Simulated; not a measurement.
## MnBr2 (R-3m): how robust is the cRPA U?

Aim: hold the target of a cRPA run on MnBr2 (R-3m) and move one thing at a time.

Main program and level: unnamed code; constrained RPA on LDA, plane waves, PAW.

Most raw output is cut from this account.

## 1. The structure

The structure is trigonal, space group R-3m (No. 166). Conventional cell: a = 3.875 Å, b = 3.875 Å, c = 19.810 Å, α = 90.00°, β = 90.00°, γ = 120.00°. Nearest to Mn lie 6 Br at 2.52 Å. Nearest to Br lie 3 Mn at 2.52 Å. Farther neighbours and most contacts between anions are not listed.

The cell is the Materials Project's (PBE, PBE+U or r2SCAN) relaxed one; the ions were relaxed with LDA. The program's search for lower electronic states was switched off, so nothing shows that the state found is the lowest. The default PAW set here is soft_2. Its files were made with PBE.

## 2. Base: Mn t2g, bands v3 to v1, 6×6×6 mesh, medium accuracy

Constrained RPA screens the interaction with every transition except those inside the target bands, which a later many-body model would treat itself.

input.yaml reads:

```yaml
crystal:
  lattice:
    - [5.63881815, 2.89913259, -2.89913259]
    - [2.89913259, 2.89913259, -5.63881815]
    - [2.89913259, 5.63881815, -2.89913259]
  atoms:
    - { symbol: Mn, position: [0.0, 0.0, 0.0] }
    - { symbol: Br, position: [0.7249646182, 0.7249646182, 0.7249646182] }
    - { symbol: Br, position: [0.2750353818, 0.2750353818, 0.2750353818] }
kpoints:
  mp_grid: { grid: [12, 12, 12] }
hamiltonian:
  xc: lda
scf:
  occupations: { method: gaussian, width: 0.08 }
  n_extra_bands: 19
  max_iter: 150
  lower_state_search: "off"
output:
  crpa:
    kmesh: [6, 6, 6]
    target_bands: [v3, v1]
    projections: [{ species: Mn, l: d, shell: 3, orbitals: [dxz, dyz, dxy] }]
  local_orbitals:
    kmesh: [6, 6, 6]
    orbitals: [{ species: Mn, l: d, shell: 3, orbitals: [dxz, dyz, dxy] }]
    window: { bands: [v3, v1] }
    seedname: lo
```

Run with:

```
$ dft run input.yaml --threads 4 --pin off --max-ram 14745MiB --backend cpu --events-out ev --progress --plain --runs-dir out
```

Run time: 15 min. Hardware: 4 threads of Arm Neoverse V1, shared host; peak memory 0.87 GiB; 60 min of CPU time.

Numbers from this step:

```
U                                                 : 1.978 eV
U prime (inter-orbital)                           : 1.178 eV
J                                                 : 0.3718 eV
bare V                                            : 17.09 eV
bare J                                            : 0.5925 eV
stated bound on U                                 : 0.002665 eV
U over bare V                                     : 0.1157
electrons in the window                           : 5.000
head of the constrained inverse dielectric matrix : 0.1356
least eigenvalue of the projection's overlap      : 0.6603
target functions                                  : 3
bands in the sums                                 : 30
r.m.s. miss of the model bands                    : 0.004606 eV
width of the target bands                         : 0.6722 eV
weight of the projected orbitals in the window    : 0.9277
```

On the Mn t2g shell, screening brings the on-site interaction from 17.1 eV down to U = 1.98 eV.

## 3. Changed: 4×4×4 mesh

input.yaml, the sections that differ from step 2:

```yaml
output:
  crpa:
    kmesh: [4, 4, 4]
    target_bands: [v3, v1]
    projections: [{ species: Mn, l: d, shell: 3, orbitals: [dxz, dyz, dxy] }]
# crystal, kpoints, hamiltonian, scf: as in step 2
```

Run time: 1.8 min. Hardware: 4 threads; peak memory 0.72 GiB; 6.8 min of CPU time.

Numbers from this step:

- U: 2.037 eV
- U prime (inter-orbital): 1.241 eV
- J: 0.3697 eV
- bare V: 17.11 eV
- bare J: 0.5923 eV
- stated bound on U: 0.003229 eV
- U over bare V: 0.1190
- electrons in the window: 5.000
- head of the constrained inverse dielectric matrix: 0.1331
- least eigenvalue of the projection's overlap: 0.6682
- target functions: 3
- bands in the sums: 30
- width of the target bands: 0.6722 eV
- weight of the projected orbitals in the window: 0.9277

On the Mn t2g shell, screening brings the on-site interaction from 17.1 eV down to U = 2.04 eV.

## 4. Changed: smooth pair densities

input.yaml, as its differences from that of step 3:

```diff
@@ -20,4 +20,5 @@
   crpa:
-    kmesh: [4, 4, 4]
+    kmesh: [6, 6, 6]
     target_bands: [v3, v1]
     projections: [{ species: Mn, l: d, shell: 3, orbitals: [dxz, dyz, dxy] }]
+    pair_densities: pseudo
```

Run time: 15 min. Hardware: 4 threads; peak memory 0.81 GiB.

Numbers from this step:

* U: 2.000 eV
* U prime (inter-orbital): 1.173 eV
* J: 0.3830 eV
* bare V: 17.09 eV
* bare J: 0.5925 eV
* stated bound on U: 0.001229 eV
* U over bare V: 0.1170
* electrons in the window: 5.000
* head of the constrained inverse dielectric matrix: 0.1357
* least eigenvalue of the projection's overlap: 0.6603
* target functions: 3
* bands in the sums: 30
* width of the target bands: 0.6722 eV
* weight of the projected orbitals in the window: 0.9277

On the Mn t2g shell, screening brings the on-site interaction from 17.1 eV down to U = 2.00 eV.

## 5. Changed: accuracy low

input.yaml, as its differences from that of step 4:

```diff
@@ -23,2 +23,2 @@
     projections: [{ species: Mn, l: d, shell: 3, orbitals: [dxz, dyz, dxy] }]
-    pair_densities: pseudo
+    accuracy: low
```

It took 14 min on 4 threads; peak memory 0.84 GiB; 54 min of CPU time.

This step gave:

- U: 1.979 eV
- U prime (inter-orbital): 1.180 eV
- J: 0.3720 eV
- bare V: 17.09 eV
- bare J: 0.5925 eV
- stated bound on U: 0.02839 eV
- U over bare V: 0.1158
- electrons in the window: 5.000
- head of the constrained inverse dielectric matrix: 0.1356
- least eigenvalue of the projection's overlap: 0.6603
- target functions: 3
- bands in the sums: 30
- width of the target bands: 0.6722 eV
- weight of the projected orbitals in the window: 0.9277

On the Mn t2g shell, screening brings the on-site interaction from 17.1 eV down to U = 1.98 eV.

## 6. Changed: more bands than orbitals

input.yaml, as its differences from that of step 5:

```diff
@@ -21,4 +21,3 @@
     kmesh: [6, 6, 6]
-    target_bands: [v3, v1]
+    target_bands: [v3, c1]
     projections: [{ species: Mn, l: d, shell: 3, orbitals: [dxz, dyz, dxy] }]
-    accuracy: low
```

Wall time 0.1 s (4 threads); peak memory 0.083 GiB.

The input was rejected at the start.

The program's message: “Error: invalid value for `output.crpa.projections`: 3 orbital(s) selected but the target window spans 4 band(s); name one orbital per band of it”

The fault put into this input: more bands than orbitals.

## 7. Side by side

Times are wall times on 4 threads of Arm Neoverse V1, shared host, good to a factor of about two.

| run | bare V (eV) | U (eV) | J (eV) | bound on U (eV) | width (eV) | time |
| --- | --- | --- | --- | --- | --- | --- |
| target window | 17.09 | 1.978 | 0.372 | 0.0027 | 0.67 | 15 min |
| 4×4×4 mesh | 17.11 | 2.037 | 0.370 | 0.0032 | 0.67 | 1.8 min |
| smooth pair densities | 17.09 | 2.000 | 0.383 | 0.0012 | 0.67 | 15 min |
| accuracy low | 17.09 | 1.979 | 0.372 | 0.0284 | 0.67 | 14 min |

## 8. Summary of results

| Property | Result |
| --- | --- |
| target window | U 1.98 eV, J 0.37 eV |
| 4×4×4 mesh | U 2.04 eV, J 0.37 eV |
| smooth pair densities | U 2.00 eV, J 0.38 eV |
| accuracy low | U 1.98 eV, J 0.37 eV |

In words: 4×4×4 mesh moves U by +0.06 eV at 0.12 times the time. Smooth pair densities moves U by +0.02 eV. Accuracy low moves U by +0.001 eV (within the solver's bounds, for the mean over orbitals). The printed bound covers the solver alone, not the mesh, and no denser mesh than the base was run. The parent state is non-magnetic and the interaction static (zero frequency); U depends on the window and the orbitals, so it belongs to this model alone. A model of the t2g bands alone assumes low spin; where the ion is high-spin, as for many Cr, Mn, Fe and Co compounds, the eg bands are needed too.

[Paths, hosts, dates, memory and timing lines, banners, echoed tables and standing remarks are left out of the program output.]

[Logs are printed without paths, hosts, clocks, repeated set-up lines and the standing remarks that a program may print on its own settings, such as how far it seeks lower states.]

[Runs of the session that timed out or met a known fault of the program may be left out.]

[Hosts, paths, dates, database ids (printed as entryN), source tags and the programs' standing remarks are cut or masked in the printed files.]
